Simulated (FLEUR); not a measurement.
# Collinear magnetic orders of EuO with FLEUR, part 2 of 3

Does EuO prefer parallel or opposed moments?

FLEUR MaX-R8.1; PBEsol with U = 6.7 eV, J = 0.7 eV on Eu f; all-electron FLAPW, Dirac cores, scalar-relativistic bands.

So far, largest spin moment in the muffin-tin sphere (μB): step 2 (run 1 (ferro +)) 6.95.

## (3) Order 2, typed as antiferro q=(0,1/2,1/2) +-

Another pattern of signs weighs the neighbour shells otherwise.

The cell is doubled to 4 atoms to hold this order. The mesh is halved along the doubled vector, so that both cells sample the same points. The k list default-1 (kpts.xml, not shown) is a Γ-centred 8×4×8 mesh.

File inp.xml:

```
<?xml version="1.0" encoding="UTF-8" standalone="no"?>
<fleurInput fleurInputVersion="0.39">
   <comment>
      EuO
   </comment>
   <calculationSetup>
      <cutoffs Kmax="3.6" Gmax="10.8" GmaxXC="10.8" numbands="0"/>
      <scfLoop itmax="130" minDistance="0.0001" maxIterBroyd="15" imix="Anderson" alpha="0.05" precondParam="0.0" spinf="2.0" sdNocoIR="T"/>
      <coreElectrons ctail="T" frcor="F" kcrel="0" coretail_lmax="0"/>
      <xcFunctional name="PBEs" relativisticCorrections="F"/>
      <magnetism jspins="2"/>
      <soc l_soc="F" theta="0.0" phi="0.0" spav="F"/>
      <expertModes spex="0" secvar="F"/>
      <geometryOptimization l_f="F" forcealpha="1.0" forcemix="BFGS" epsdisp="0.00001" epsforce="0.00001"/>
      <ldaU l_linMix="F" mixParam="0.05" spinf="1.0"/>
   </calculationSetup>
   <cell>
      <bzIntegration valenceElectrons="46.0" mode="hist" fermiSmearingEnergy="0.00110248">
         <kPointListSelection listName="default-1"/>
         <xi:include xmlns:xi="http://www.w3.org/2001/XInclude" href="kpts.xml"> </xi:include>
      </bzIntegration>
      <xi:include xmlns:xi="http://www.w3.org/2001/XInclude" href="sym.xml"> </xi:include>
      <bulkLattice scale="1.0">
         <bravaisMatrix>
            <row-1>    0.0000000000000000     4.8602811061649698     4.8602811061649698</row-1>
            <row-2>    9.7205622123299396     0.0000000000000000     9.7205622123299396</row-2>
            <row-3>    9.7205622123299396     4.8602811061649698     4.8602811061649698</row-3>
         </bravaisMatrix>
      </bulkLattice>
   </cell>
   <atomSpecies>
      <species name="Europium (7.000" element="Eu" atomicNumber="63">
         <mtSphere radius="2.8" gridPoints="925" logIncrement="0.014"/>
         <atomicCutoffs lmax="10" lnonsphr="8"/>
         <electronConfig flipSpins="F">
            <coreConfig>(1s1/2) (2s1/2) (2p1/2) (2p3/2) (3s1/2) (3p1/2) (3p3/2) (4s1/2) (3d3/2) (3d5/2) (4p1/2) (4p3/2) (4d3/2) (4d5/2)</coreConfig>
            <valenceConfig>(5s1/2) (5p1/2) (5p3/2) (6s1/2) (4f5/2) (4f7/2)</valenceConfig>
            <stateOccupation state="(4f5/2)" spinUp="3.0" spinDown="0.0"/>
            <stateOccupation state="(4f7/2)" spinUp="4.0" spinDown="0.0"/>
         </electronConfig>
         <energyParameters s="6" p="6" d="5" f="4"/>
         <ldaU l="3" U="6.7" J="0.7" l_amf="F"/>
         <lo type="SCLO" l="0" n="5" eDeriv="0"/>
         <lo type="SCLO" l="1" n="5" eDeriv="0"/>
      </species>
      <species name="Europium (-7.000" element="Eu" atomicNumber="63">
         <mtSphere radius="2.8" gridPoints="925" logIncrement="0.014"/>
         <atomicCutoffs lmax="10" lnonsphr="8"/>
         <electronConfig flipSpins="F">
            <coreConfig>(1s1/2) (2s1/2) (2p1/2) (2p3/2) (3s1/2) (3p1/2) (3p3/2) (4s1/2) (3d3/2) (3d5/2) (4p1/2) (4p3/2) (4d3/2) (4d5/2)</coreConfig>
            <valenceConfig>(5s1/2) (5p1/2) (5p3/2) (6s1/2) (4f5/2) (4f7/2)</valenceConfig>
            <stateOccupation state="(4f5/2)" spinUp="0.0" spinDown="3.0"/>
            <stateOccupation state="(4f7/2)" spinUp="0.0" spinDown="4.0"/>
         </electronConfig>
         <energyParameters s="6" p="6" d="5" f="4"/>
         <ldaU l="3" U="6.7" J="0.7" l_amf="F"/>
         <lo type="SCLO" l="0" n="5" eDeriv="0"/>
         <lo type="SCLO" l="1" n="5" eDeriv="0"/>
      </species>
      <species name="Oxygen (O)" element="O" atomicNumber="8">
         <mtSphere radius="1.71" gridPoints="565" logIncrement="0.019"/>
         <atomicCutoffs lmax="6" lnonsphr="4"/>
         <electronConfig flipSpins="F">
            <coreConfig>(1s1/2)</coreConfig>
            <valenceConfig>(2s1/2) (2p1/2) (2p3/2)</valenceConfig>
            <stateOccupation state="(2p1/2)" spinUp="0.666667" spinDown="0.666667"/>
            <stateOccupation state="(2p3/2)" spinUp="1.333333" spinDown="1.333333"/>
         </electronConfig>
         <energyParameters s="2" p="2" d="3" f="4"/>
      </species>
   </atomSpecies>
   <atomGroups>
      <atomGroup species="Europium (7.000">
         <relPos label="                   1">.0000000000 .0000000000 .0000000000</relPos>
         <force calculate="T" relaxXYZ="TTT"/>
      </atomGroup>
      <atomGroup species="Europium (-7.000">
         <relPos label="                   2">.0000000000 1.000/2.000 .0000000000</relPos>
         <force calculate="T" relaxXYZ="TTT"/>
      </atomGroup>
      <atomGroup species="Oxygen (O)">
         <relPos label="                   3">1.000/2.000 .0000000000 1.000/2.000</relPos>
         <force calculate="T" relaxXYZ="TTT"/>
      </atomGroup>
      <atomGroup species="Oxygen (O)">
         <relPos label="                   4">1.000/2.000 1.000/2.000 1.000/2.000</relPos>
         <force calculate="T" relaxXYZ="TTT"/>
      </atomGroup>
   </atomGroups>
   <output dos="F" band="F" slice="F">
      <bandDOS minEnergy="-.5*Htr" maxEnergy="0.5*Htr" sigma="0.015" storeEVData="T"/>
      <plotting iplot="0" polar="F">
         <plot TwoD="T" vec1="  1.0  0.0  0.0" vec2="  0.0  1.0  0.0" vec3="  0.0  0.0  1.0" zero="  0.0  0.0  0.0" file="plot"/>
      </plotting>
      <moessbauerParams electricFieldGradient="F" isomerShift="F" coreHyperfine="F" valenceHyperfine="F"/>
   </output>
</fleurInput>
```

File crystal.txt:

```
EuO
&input film=F cartesian=F /
0.00000000000  2.57195000000  2.57195000000
5.14390000000  0.00000000000  5.14390000000
5.14390000000  2.57195000000  2.57195000000
1.8897261246
1.0 1.0 1.0

4
63 0.00000000000  0.00000000000  0.00000000000 : 7.000
63 0.00000000000  0.50000000000  0.00000000000 : -7.000
8 0.50000000000  0.00000000000  0.50000000000
8 0.50000000000  0.50000000000  0.50000000000

&kpt div1=8 div2=4 div3=8 gamma=T /
```

Launch:

```sh
> OMP_NUM_THREADS=1 inpgen -f crystal.txt > inpgen.log  # inp.xml is then edited as shown
> OMP_NUM_THREADS=1 mpirun -n 4 fleur_MPI > fleur.log
```

The log of the run:

```text
[banner, memory and clock lines left out]
Welcome to FLEUR        (www.flapw.de)
      MaX-Release 8.1          (www.max-centre.eu)

 ========== k-point set info ==========
 Selected k-point list: default-1
 k-point list type: mesh
 0 x 0 x 0
 Number of k points: 80

 ------------Calculation Setup---------------------------
 Number of PE/node        :            4
 Number of OMP-threads    :            1
 k-points in parallel     :            4
 pe's per k-point         :            1
 No of k-point loops      :           20
 Eigenvalue solver        :       lapack
 Number of basis functions:          404
 Approximate size of matrices (H+S) per k-point:         0.002 GB
 Iteration:     1   Distance:      19.25348308 me/bohr^3
 Iteration:     2   Distance:      15.77266257 me/bohr^3
 Iteration:     3   Distance:       6.18659288 me/bohr^3
 Iteration:     4   Distance:       5.55372169 me/bohr^3
 Iteration:     5   Distance:       3.62347382 me/bohr^3
 Iteration:     6   Distance:       0.77254764 me/bohr^3
 Iteration:     7   Distance:       0.65446294 me/bohr^3
 Iteration:     8   Distance:       0.28938515 me/bohr^3
 Iteration:     9   Distance:       0.10671135 me/bohr^3
 Iteration:    10   Distance:       0.02837089 me/bohr^3
 Iteration:    11   Distance:       0.02786479 me/bohr^3
 Iteration:    12   Distance:       0.00782444 me/bohr^3
 Iteration:    13   Distance:       0.00736263 me/bohr^3
 Iteration:    14   Distance:       0.00100077 me/bohr^3
 Iteration:    15   Distance:       0.00037190 me/bohr^3
 Iteration:    16   Distance:       0.00029549 me/bohr^3
 Iteration:    17   Distance:       0.00006873 me/bohr^3

 ********************************************************************
 Run finished successfully
 Stop message:
   all done
 ********************************************************************

--- out.xml (last complete iteration) ---
<iteration numberForCurrentRun="   17" overallNumber="   17">
         [... left out ...]
         <bandgap value="0.6255038210" units="eV"/>
         <sumValenceSingleParticleEnergies value="-3.2736112980" units="Htr"/>
         <FermiEnergy value="0.3017813428" units="Htr"/>
         <valenceDensity>
            <mtCharges spin="1">
               <mtCharge atomType="1" total="11.1059305" s="1.0469799" p="2.9486164" d="0.2146124" f="6.8865770"/>
               <mtCharge atomType="2" total="4.1891166" s="1.0394158" p="2.9188780" d="0.1838121" f="0.0377384"/>
               <mtCharge atomType="3" total="2.7124637" s="0.8292149" p="1.8802162" d="0.0025082" f="0.0004336"/>
               <mtCharge atomType="4" total="2.6798889" s="0.8271991" p="1.8488961" d="0.0031526" f="0.0005333"/>
            </mtCharges>
            <mtCharges spin="2">
               <mtCharge atomType="1" total="4.1891166" s="1.0394158" p="2.9188780" d="0.1838121" f="0.0377384"/>
               <mtCharge atomType="2" total="11.1059305" s="1.0469799" p="2.9486164" d="0.2146124" f="6.8865770"/>
               <mtCharge atomType="3" total="2.6798889" s="0.8271991" p="1.8488961" d="0.0031526" f="0.0005333"/>
               <mtCharge atomType="4" total="2.7124637" s="0.8292149" p="1.8802162" d="0.0025082" f="0.0004336"/>
            </mtCharges>
            <spinDependentCharge spin="1" total="23.0000000" interstitial="2.3126002" mtSpheres="20.6873998"/>
            <spinDependentCharge spin="2" total="23.0000000" interstitial="2.3126002" mtSpheres="20.6873998"/>
            <totalCharge value="46.0000000000"/>
         </valenceDensity>
         [... left out ...]
         <magneticMomentsInMTSpheres units="muBohr">
            <globalMagMoment atomType="1" vec="0.00000   0.00000   6.91682"/>
            <localMagMoment atomType="1" vec="0.00000   0.00000   6.91682"/>
            <globalMagMoment atomType="2" vec="0.00000   0.00000  -6.91682"/>
            <localMagMoment atomType="2" vec="0.00000   0.00000  -6.91682"/>
            <globalMagMoment atomType="3" vec="0.00000   0.00000   0.03257"/>
            <localMagMoment atomType="3" vec="0.00000   0.00000   0.03257"/>
            <globalMagMoment atomType="4" vec="0.00000   0.00000  -0.03257"/>
            <localMagMoment atomType="4" vec="0.00000   0.00000  -0.03257"/>
         </magneticMomentsInMTSpheres>
         [... left out ...]
         <totalEnergy value="   -21847.6951617197" units="Htr">
            <sumOfEigenvalues value="   -13408.0184496039">
               <coreElectrons value="-13404.7448383059"/>
               <valenceElectrons value="-3.2736112980"/>
            </sumOfEigenvalues>
            <densityCoulombPotentialIntegral value="-36495.3346599150"/>
            <densityEffectivePotentialIntegral value="-37148.6411200827"/>
            <chargeDenXCDenIntegral value="-496.5747414658"/>
            <FockExchangeEnergyValence value="0.0000000000"/>
            <FockExchangeEnergyCore value="0.0000000000"/>
         [... left out ...]
            <dftUCorrection value="-1.4939465329"/>
            <tkbTimesEntropy value="0.0000000000"/>
            <freeEnergy value="-21847.6951617197"/>
            <extrapolationTo0K value="-21847.6951617197"/>
         </totalEnergy>
         [... left out ...]
         <ldaUDensityMatrixConvergence>
            <distance spin="1" distance="0.000002"/>
            <distance spin="2" distance="0.000002"/>
         </ldaUDensityMatrixConvergence>
         <densityConvergence units="me/bohr^3">
            <chargeDensity spin="1" distance="0.0000459203"/>
            <chargeDensity spin="2" distance="0.0000459203"/>
            <overallChargeDensity distance="0.0000609226"/>
            <spinDensity distance="0.0000687252"/>
         </densityConvergence>
      </iteration>
```

It took 68 s on 4 MPI ranks of Arm Neoverse V1, shared host; peak memory 0.44 GiB.

Spin moment in the muffin-tin sphere by atom:

| atom | spin moment in the muffin-tin sphere (μB) |
| --- | --- |
| Eu1 | 6.92 |
| Eu2 | -6.92 |
| O3 | 0.03 |
| O4 | -0.03 |

Numbers from this step:

```
free energy                                                       : -594506.0716 eV
program's band gap on this mesh (in a metal only a level spacing) : 0.6255 eV
magnetization                                                     : 0 μB
final state                                                       : antiferromagnetic
```

It lies 24.6 meV a seeded atom over the first start, and its largest moment is 6.92 μB against 6.95 μB.

## (4) Order 3, typed as antiferro q=(0,0,1/2) +-

An opposed order shows whether neighbours prefer unlike signs.

The cell is doubled to 4 atoms to hold this order. The mesh is halved along the doubled vector, so that both cells sample the same points. The k list default-1 (kpts.xml, not shown) is a Γ-centred 8×8×4 mesh.

Edit inp.xml of step 3 so:

```diff
@@ -25,4 +25,4 @@
             <row-1>    0.0000000000000000     4.8602811061649698     4.8602811061649698</row-1>
-            <row-2>    9.7205622123299396     0.0000000000000000     9.7205622123299396</row-2>
-            <row-3>    9.7205622123299396     4.8602811061649698     4.8602811061649698</row-3>
+            <row-2>    4.8602811061649698     0.0000000000000000     4.8602811061649698</row-2>
+            <row-3>    9.7205622123299396     9.7205622123299396     0.0000000000000000</row-3>
          </bravaisMatrix>
@@ -77,3 +77,3 @@
       <atomGroup species="Europium (-7.000">
-         <relPos label="                   2">.0000000000 1.000/2.000 .0000000000</relPos>
+         <relPos label="                   2">.0000000000 .0000000000 1.000/2.000</relPos>
          <force calculate="T" relaxXYZ="TTT"/>
@@ -81,7 +81,4 @@
       <atomGroup species="Oxygen (O)">
-         <relPos label="                   3">1.000/2.000 .0000000000 1.000/2.000</relPos>
-         <force calculate="T" relaxXYZ="TTT"/>
-      </atomGroup>
-      <atomGroup species="Oxygen (O)">
-         <relPos label="                   4">1.000/2.000 1.000/2.000 1.000/2.000</relPos>
+         <relPos label="                   3">1.000/2.000 1.000/2.000 1.000/4.000</relPos>
+         <relPos label="                   4">1.000/2.000 1.000/2.000 -1.000/4.000</relPos>
          <force calculate="T" relaxXYZ="TTT"/>
```

File crystal.txt:

```
EuO
&input film=F cartesian=F /
0.00000000000  2.57195000000  2.57195000000
2.57195000000  0.00000000000  2.57195000000
5.14390000000  5.14390000000  0.00000000000
1.8897261246
1.0 1.0 1.0

4
63 0.00000000000  0.00000000000  0.00000000000 : 7.000
63 0.00000000000  0.00000000000  0.50000000000 : -7.000
8 0.50000000000  0.50000000000  0.25000000000
8 0.50000000000  0.50000000000  0.75000000000

&kpt div1=8 div2=8 div3=4 gamma=T /
```

The log of the run:

```text
[banner, memory and clock lines left out]
Welcome to FLEUR        (www.flapw.de)
      MaX-Release 8.1          (www.max-centre.eu)

 ========== k-point set info ==========
 Selected k-point list: default-1
 k-point list type: mesh
 0 x 0 x 0
 Number of k points: 80

 [... set-up left out ...]
 Iteration:     1   Distance:      19.25722288 me/bohr^3
 Iteration:     2   Distance:      15.77325053 me/bohr^3
 Iteration:     3   Distance:       6.18694399 me/bohr^3
 Iteration:     4   Distance:       5.55446164 me/bohr^3
 Iteration:     5   Distance:       3.60118562 me/bohr^3
[...]
[... left out ...]
            <freeEnergy value="-21847.6954040069"/>
            <extrapolationTo0K value="-21847.6954040069"/>
         </totalEnergy>
         [... left out ...]
         <ldaUDensityMatrixConvergence>
            <distance spin="1" distance="0.000002"/>
            <distance spin="2" distance="0.000002"/>
         </ldaUDensityMatrixConvergence>
         <densityConvergence units="me/bohr^3">
            <chargeDensity spin="1" distance="0.0000233587"/>
            <chargeDensity spin="2" distance="0.0000233587"/>
            <overallChargeDensity distance="0.0000358719"/>
            <spinDensity distance="0.0000299286"/>
         </densityConvergence>
      </iteration>
```

Elapsed: 59 s, on 4 MPI ranks; peak memory 0.38 GiB; 3.9 min of CPU time.

Spin moment in the muffin-tin sphere by atom:

| atom | spin moment in the muffin-tin sphere (μB) |
| --- | --- |
| Eu1 | 6.93 |
| Eu2 | -6.93 |
| O3 | 0.00 |
| O4 | 0.00 |

Read from the output:

```
free energy                                                       : -594506.0782 eV
program's band gap on this mesh (in a metal only a level spacing) : 0.7764 eV
magnetization                                                     : 0 μB
final state                                                       : antiferromagnetic
```

It lies 21.3 meV a seeded atom over the first start, and its largest moment is 6.93 μB against 6.95 μB.

## (5) Energies of the orders

Free energies are divided by the number of seeded atoms, so that cells of unlike size compare. Wavevectors q in the names are fractions of the primitive cell's reciprocal vectors.

Orders:

| start | final state | typed order kept | energy over the lowest (meV a seeded atom) | largest sphere moment (μB) | net moment (μB a primitive cell) | mesh matched | CPU time (s) |
| --- | --- | --- | --- | --- | --- | --- | --- |
| ferro + | ferromagnetic, with opposed induced moments | yes | 0 | 6.948 | 7 | yes | 46.21 |
| antiferro q=(0,1/2,1/2) +- | antiferromagnetic | yes | 24.64 | 6.917 | 0 | yes | 270.4 |
| antiferro q=(0,0,1/2) +- | antiferromagnetic | yes | 21.35 | 6.928 | 0 | yes | 235.8 |

[end of part 2 of 3]

[Logs and program files are shortened in this print: banners, set-up blocks, solver, clock and traceback lines can be left out without a mark of their own.]

[Logs are printed without paths, hosts, clocks, repeated set-up lines and the standing remarks that a program may print on its own settings, such as how far it seeks lower states.]

[Hosts, paths, dates, database ids (printed as entryN), source tags and the programs' standing remarks are cut or masked in the printed files.]

[Where a cell is said to come from a database of computed structures, the database is the Materials Project.]
